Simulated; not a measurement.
# BiPO4 (P2_1/m): V_O-Se_P, q = +1, part 2 of 2

Aim: the structure, spin and electronic states of V_O-Se_P in BiPO4 (P2_1/m) with charge +1. The model is a cell of 24 host atoms with 1 site emptied and Se put on another atom's site.

Plane-wave PAW DFT, PBEsol; relaxation and single points of a defect supercell at fixed charge in a uniform background.

So far: Starting point; Relaxation, PBEsol.

## (3) Single point on the relaxed structure

Level of this step: plane-wave PAW DFT, PBEsol; single point of a charged defect supercell on the structure relaxed with PBEsol.

This run also reports how far each state near the gap is spread.

File qp1.point/input.yaml:

```yaml
crystal:
  checkpoint: "../qp1.relax.run"
  host: checkpoint
total_charge: 1
basis:
  ecutwfc: 420
  xc_grid: 2
hamiltonian:
  xc: pbesol
kpoints:
  mp_grid: { grid: [2, 2, 2], shift: [0.5, 0.5, 0.5] }
scf:
  occupations: { method: fixed }
  max_iter: 80
output:
  forces: true
  eigenvalues: true
  charged_corrections:
    epsilon: [4.41, 4.08, 4.45]
    static_epsilon: [[43.13, 0.0, -29.93], [0.0, 29.24, 0.0], [-29.93, 0.0, 48.65]]
    defect_position: [0.78353, 0.710107, 0.96647]
  eigenstates: { localisation: true }
  populations: true
  band_densities: [{ bands: [v1, v1] }, { bands: [c1, c1] }]
  write_density: true
  write_potential: true
  volumetric_format: npy
checkpoint:
  read: "../qp1.relax.run"
  write: "../qp1.point.run"
  compress: false
  write_wavefunctions: false
  write_every: 100000
```

Run with:

```bash
$ dft run input.yaml --threads 4 --pin off --max-ram 13189MiB --backend cpu --events-out ev --progress --plain --runs-dir out
```

Numbers of over 12 decimals in the logs are rounded to 6 here.

Output:

```text
[...]
crystal.checkpoint: the structure is that of <dir>, a `relax` run, at its step 9: its result, under pbesol at a charge of 1 e; 23 atoms read, 0 with a starting moment; crystal.structure_sha256 for this input is
[...]
Crystal: 23 atoms, lattice volume = 320.089 Å³
Basis set: ecut = 420 eV, 6269 PW (Γ), exchange–correlation on 120×90×120 points (8 copies of the dense FFT grid, shifted against one another)
Bands: 113, of which v1, the nominal top of the filled ones, is band 90 counted from 1 (89 counted from 0)
Symmetry: 1 space group operations
[...]
k-points: 4 of 8 (time reversal used)
[...]
Stability of the state it starts from, as read at its close in the unpolarized treatment: not read negative (Ritz values of 1 − χ₀K, real part plus size of imaginary part, from 1.0 to 1.1, by its mixing steps under no symmetry)
[...]
SCF iter   1: F=—  HF=-65035.716628 eV  |F-HF|=—  |Δ(HF+E_count)|=         —  Δρ=2.32e-6  dr2=1.56e-8  ethr=2.73e-11  ⟨swp⟩=3.0  Hψ=1124  notcnv=0
[...]
SCF iter   2: F=-65035.716628 eV  HF=-65035.716628 eV  |F-HF|=7.97e-9  |Δ(HF+E_count)|=   9.14e-9  Δρ=1.29e-6  dr2=5.82e-9  ethr=8.64e-12  ⟨swp⟩=9.2  Hψ=2626  notcnv=0
SCF 1 converged in 2 iterations: F = -65035.716628 eV  dr2 = 5.82e-9
[...]
SCF converged after 2 iterations
Free energy (F): -65035.716628 eV
[...]
Internal energy: -65035.716628 eV  (E = F + TS)
E sigma→0 (E₀):  -65035.716628 eV
Fermi energy:    6.852293 eV
[...]
--- Forces (eV/Å), atoms counted from 1 ---
  atom   1  Bi    -0.00375560    -0.00003726     0.00092837
  atom   2  Bi     0.00006211    -0.00009984     0.00334020
  [... 3 atoms left out ...]
  atom   6  Se     0.00120309     0.00047685     0.00387884
  [... 2 atoms left out ...]
  atom   9  O     -0.00070275    -0.00038909     0.00090946
  atom  10  O     -0.00097066     0.00439294    -0.00282141
  [... 2 atoms left out ...]
  atom  13  O     -0.00046088    -0.00171911    -0.00088008
  [... 3 atoms left out ...]
  atom  17  O      0.00074621    -0.00000957     0.00063904
  atom  18  O     -0.00275501    -0.00509384    -0.00233663
  [... 1 atom left out ...]
  atom  20  O      0.00079840     0.00036243     0.00058333
  atom  21  O     -0.00213618     0.00052479     0.00160435
  [... 2 atoms left out ...]
  max |Σ_I F_I| component: 2.41e-5 eV/Å
--- Charged-cell corrections in eV (Makov–Payne, q = +1.000 e, ε = [4.410, 4.080, 4.450] of the electrons, [[43.130, 0.000, -29.930], [0.000, 29.240, 0.000], [-29.930, 0.000, 48.650]] with the ions) ---
[...]
F Makov-Payne    = n/a  (the rows are of the electrons' constant alone; dft place-levels tells what screens the charge)
[...]
--- Band table (eV) ---
[...]
[... further k-points left out ...]
--- Löwdin populations: 23 sites ---
  site symbol       q [e]
     0     Bi     13.4371
     1     Bi     13.4526
  [... 3 atoms left out ...]
     5     Se     14.4031
  [... 2 atoms left out ...]
     8      O      6.7853
     9      O      6.6929
  [... 2 atoms left out ...]
    12      O      6.7956
  [... 3 atoms left out ...]
    16      O      6.7854
    17      O      6.6929
  [... 1 atom left out ...]
    19      O      6.6797
    20      O      6.7864
  [... 2 atoms left out ...]
  spilling = 0.009871 (of n_electrons = 180.000000)
--- Band densities, each state counted as filled ---
  window                                       electrons  max residual (eV)  cut levels
  bands: [v1, v1]                               2.000000             2.6e-9           0
  bands: [c1, c1]                               2.000000             5.6e-5           0
```

It took 5.5 s on 4 threads of Arm Neoverse V1, shared host; peak memory 0.93 GiB.

From eigenstates.tsv, first k-point; energies on the run's zero. The participation number counts the atoms that a state is spread over, of 23; bands count from 0.

| spin | band | energy (eV) | occupation | participation | largest share on | share |
| --- | --- | --- | --- | --- | --- | --- |
| both | 84 | 5.898 | 2.00 | 13.1 | O13 | 0.11 |
| both | 85 | 6.041 | 2.00 | 10.7 | O21 | 0.18 |
| both | 86 | 6.184 | 2.00 | 12.9 | O12 | 0.13 |
| both | 87 | 6.213 | 2.00 | 9.9 | O11 | 0.18 |
| both | 88 | 6.484 | 2.00 | 15.5 | O16 | 0.11 |
| both | 89 | 6.689 | 2.00 | 8.9 | O12 | 0.14 |
| both | 90 | 9.608 | 0.00 | 6.0 | Bi1 | 0.31 |
| both | 91 | 10.665 | 0.00 | 6.6 | Se6 | 0.33 |
| both | 92 | 10.968 | 0.00 | 12.1 | Se6 | 0.16 |
| both | 93 | 11.588 | 0.00 | 12.5 | Bi1 | 0.20 |
| both | 94 | 11.684 | 0.00 | 14.4 | Bi1 | 0.15 |

Under PBEsol at the first k-point of a 2×2×2 shifted mesh, the highest filled state is spread over 9 of 23 atoms, and the lowest empty one, 2.92 eV above it, is spread over 6 of 23 atoms.

Valence electrons by atom (Löwdin), nearest atoms first, with the excess over far atoms of the same element, which can also hold differences between inequivalent host sites (the log counts sites from 0):

| atom | distance from the centre (Å) | electrons | excess |
| --- | --- | --- | --- |
| Se6 | 0.60 | 14.403 | - |
| O18 | 2.04 | 6.693 | -0.089 |
| O10 | 2.04 | 6.693 | -0.089 |
| O20 | 2.08 | 6.680 | -0.102 |
| Bi1 | 3.03 | 13.437 | 0.043 |
| O21 | 3.07 | 6.786 | 0.005 |
| Bi2 | 3.09 | 13.453 | 0.058 |
| O17 | 3.37 | 6.785 | 0.004 |

Smooth density of the highest filled band in the ac plane at fractional y = 0.710, through the centre, with atoms of Bi and Se and P and O within 0.45 Å of it.

Ten steps, logarithmic in the rise over the least value, from '_' (-0.54 × 1e-2 Å⁻³) to '@' (8.58 × 1e-2 Å⁻³), each cell a mean:
```
++++====++++====++++++++======================++
++++============++**##**++======================
================++**####**++====================
==================++**##**++====================
====================++****++++==================
========================++++====================
==++============++++++==========================
==++++==========++**##**++======================
====++==========++**%%@@**======================
==================++##@@%%**========++++========
======================++%%@@##++==++++**++++====
========================##@@@@**==++++****++====
========================++##%%##++==++******++==
==========================++****++====++++++++==
==============================++================
++++==========================================++
******++====================================++**
##****++++==================================++**
##++--==++++==================================**
****__..++++==================================++
++**++==++**++==================================
==++********++==================================
++====++****++==============================++++
```
Columns run along a (8.6 Å), rows up along c (8.6 Å). Atoms in or near the plane, at fractional coordinates: Bi at (0.36, 0.39), Bi at (0.12, 0.14), Se at (0.86, 0.89), P at (0.61, 0.64), O at (0.52, 0.56).

Smooth density of the lowest empty band in the ac plane at fractional y = 0.710, through the centre, with atoms of Bi and Se and P and O within 0.45 Å of it.

Values in units of 1e-2 Å⁻³, 12 rows by 16 columns, each cell a mean:
```
0.6 0.3 0.3 0.2 0.1 0.1 0.0 0.0 0.1 0.1 0.2 0.3 1.3 1.6 1.5 1.0
0.5 0.2 0.1 0.1 0.1 0.0 0.0 0.0 0.0 0.0 0.1 0.4 2.0 4.4 3.2 2.5
1.0 0.2 0.1 0.1 0.0 0.0 0.0 0.0 0.0 0.0 0.1 0.2 0.6 2.0 2.4 1.2
6.0 4.0 0.3 0.5 0.3 0.1 0.2 0.2 0.1 0.0 0.1 0.0 0.1 0.2 0.2 0.5
0.9 2.7 1.0 2.5 2.9 1.0 0.2 1.2 0.4 0.0 0.0 0.0 0.0 0.0 0.1 0.0
0.0 0.2 1.4 4.8 6.3 3.7 0.9 0.3 0.5 0.4 0.2 0.1 0.0 0.0 0.0 0.0
0.0 0.1 0.6 2.6 3.1 1.4 1.1 0.2 0.2 0.2 0.1 0.1 0.0 0.0 0.0 0.0
0.2 0.1 0.1 0.3 1.0 1.4 1.9 1.9 2.6 1.0 0.2 0.0 0.0 0.0 0.1 0.1
0.2 0.3 0.2 0.1 0.1 0.8 3.3 6.9 9.2 5.2 1.7 0.4 0.1 0.0 0.0 0.1
0.1 0.1 0.2 0.2 0.1 0.1 1.1 4.4 8.3 8.1 4.8 1.8 0.4 0.1 0.1 0.1
0.2 0.1 0.2 0.1 0.1 0.1 0.1 0.8 2.4 4.3 5.2 4.1 1.6 0.3 0.2 0.2
0.3 0.3 0.2 0.1 0.1 0.1 0.0 0.1 0.3 0.9 1.8 3.0 3.0 1.0 0.4 0.7
```
Columns run along a (8.6 Å), rows up along c (8.6 Å). Atoms in or near the plane, at fractional coordinates: Bi at (0.36, 0.39), Bi at (0.12, 0.14), Se at (0.86, 0.89), P at (0.61, 0.64), O at (0.52, 0.56).

Electrostatic potential energy in the ac plane at fractional y = 0.710, through the centre, with atoms of Bi and Se and P and O within 0.45 Å of it. With pseudopotentials it is smooth inside the atoms' cores, unlike the true potential.

Ten even steps from '_' (-66 eV) to '@' (13 eV), each cell a mean:
```
@@@@@@@@%%%%%%%%@@@@@@@@@@@@@@@@@@%%**##****##%%
@@@@@@@@@@@@@@@@@@@@@@@@@@@@@@@@@@%%**######**%%
%%@@@@@@@@@@@@@@@@@@@@@@@@@@@@@@@@@@%%**######**
##@@@@@@@@@@@@@@@@@@@@%%@@@@@@@@@@@@@@##********
##%%@@@@@@@@@@@@@@@@@@%%%%%%@@@@@@@@@@@@%%******
##%%@@@@@@@@@@@@@@@@@@%%**++**%%@@@@@@@@@@%%####
****%%@@@@@@@@@@@@@@@@%%==..::==%%@@@@@@@@@@@@%%
##++**%%@@@@@@@@@@@@@@%%**..__..==%%@@@@@@@@@@@@
@@##**%%@@@@@@@@@@@@##****==..__..**@@@@@@@@@@@@
@@@@@@%%%%%%%%%%@@@@%%====++==::..==%%@@@@@@@@@@
@@@@@@@@%%##****##%%@@**====****++**%%@@@@@@@@@@
@@@@@@@@%%##==::--**%%@@##++**%%%%%%%%@@@@@@@@@@
@@@@@@@@@@%%++____..++%%@@@@%%@@@@@@@@@@@@@@@@@@
@@@@@@@@@@@@##--____..**%%@@@@@@@@@@@@@@@@@@@@@@
@@@@@@@@@@@@%%**::____==##@@@@@@@@@@@@@@@@@@@@@@
%%%%%%@@@@@@@@%%##==--==##%%@@@@@@@@@@@@@@@@@@%%
++++**%%@@@@@@@@@@%%##**##%%@@@@@@@@@@@@@@@@%%##
==....==##@@@@@@@@@@%%%%%%%%@@@@@@@@@@@@@@@@@@##
++______--##@@@@@@@@@@@@@@@@@@@@@@@@@@@@@@@@@@%%
##::______--%%@@@@@@@@@@@@@@@@@@@@@@@@@@@@@@@@@@
%%**::____..**%%@@@@@@@@@@@@@@@@@@@@@@@@@@@@@@@@
@@%%**--....++%%@@@@@@@@@@@@@@@@@@%%%%%%@@@@@@@@
@@@@@@##**++**%%@@@@@@@@@@@@@@@@@@%%****##%%@@@@
```
Columns run along a (8.6 Å; values clipped at the 3rd and 97th percentile), rows up along c (8.6 Å). Atoms in or near the plane, at fractional coordinates: Bi at (0.36, 0.39), Bi at (0.12, 0.14), Se at (0.86, 0.89), P at (0.61, 0.64), O at (0.52, 0.56).

## (4) A series in cutoff

File qp1.s0/input.yaml:

```yaml
crystal:
  checkpoint: "../qp1.relax.run"
  host: checkpoint
total_charge: 1
basis:
  ecutwfc: 250
  xc_grid: 2
hamiltonian:
  xc: pbesol
kpoints:
  mp_grid: { grid: [2, 2, 2], shift: [0.5, 0.5, 0.5] }
scf:
  occupations: { method: fixed }
  max_iter: 80
output:
  forces: true
  eigenvalues: true
  charged_corrections:
    epsilon: [4.41, 4.08, 4.45]
    static_epsilon: [[43.13, 0.0, -29.93], [0.0, 29.24, 0.0], [-29.93, 0.0, 48.65]]
    defect_position: [0.78353, 0.710107, 0.96647]
checkpoint:
  write: "../qp1.s0.run"
  compress: false
  write_wavefunctions: false
  write_every: 100000
```

Single points on the same structure, on Arm Neoverse V1, shared host:

| setting | threads | energy less the last (eV) | largest force (eV/Å) | SCF cycles | time | peak memory (GiB) |
| --- | --- | --- | --- | --- | --- | --- |
| 250 | 4 | 33.4752 | 1.018 | 11 | 4.5 s | 0.60 |
| 300 | 4 | 7.3733 | 0.434 | 10 | 5.6 s | 0.69 |
| 380 | 4 | 0.5204 | 0.014 | 10 | 7.5 s | 0.87 |
| 460 | 4 | 0.0282 | 0.006 | 11 | 11 s | 1.0 |
| 600 | 4 | 0.0058 | 0.007 | 11 | 15 s | 1.4 |
| 700 | 4 | 0.0000 | 0.007 | 11 | 19 s | 1.7 |

## (5) What came out

```json
{"charge": "+1", "total moment": "none, the run has no spin polarisation", "energy gained in the first finished relaxation of this state as set up": "2.30 eV, from the randomly displaced start", "largest displacement from the ideal sites": "0.22 Å", "atoms nearest to the centre": "Se 0.60, O 2.04, O 2.04, O 2.08, Bi 3.03, O 3.07, Bi 3.09 Å", "highest filled state at the first k-point": "spread over 9 of 23 atoms", "lowest empty state at the first k-point": "2.92 eV above it, spread over 6 of 23 atoms"}
```

What this shows: At charge +1 the cell relaxes by 2.30 eV from its start (a figure that depends in part on that start) in its first finished relaxation; after the last one (PBEsol) atoms stand up to 0.22 Å from the ideal sites; at the first k-point the highest filled state is spread over 9 of 23 atoms and the lowest empty one lies 2.92 eV above it. The energy fell by 2.302 eV from the randomly displaced start; against the sites as typed, O17 ends farthest off, by 0.22 Å, once the mean shift is taken out. What this leaves open: the images are only 6.4 Å apart; PBEsol makes the gap too small and tends to spread out bound carriers; spin–orbit coupling, which can matter with heavy atoms, is left out.

[Logs are printed without paths, hosts, clocks, repeated set-up lines and the standing remarks that a program may print on its own settings, such as how far it seeks lower states.]

[Hosts, paths, dates, database ids (printed as entryN), source tags and the programs' standing remarks are cut or masked in the printed files.]

[A defect's name tells the site on which it was built; relaxed atoms can leave that site.]

[For some hosts the program warned that the k-mesh of the response run may be too coarse for force constants and the static dielectric constant; such warnings are not shown here.]
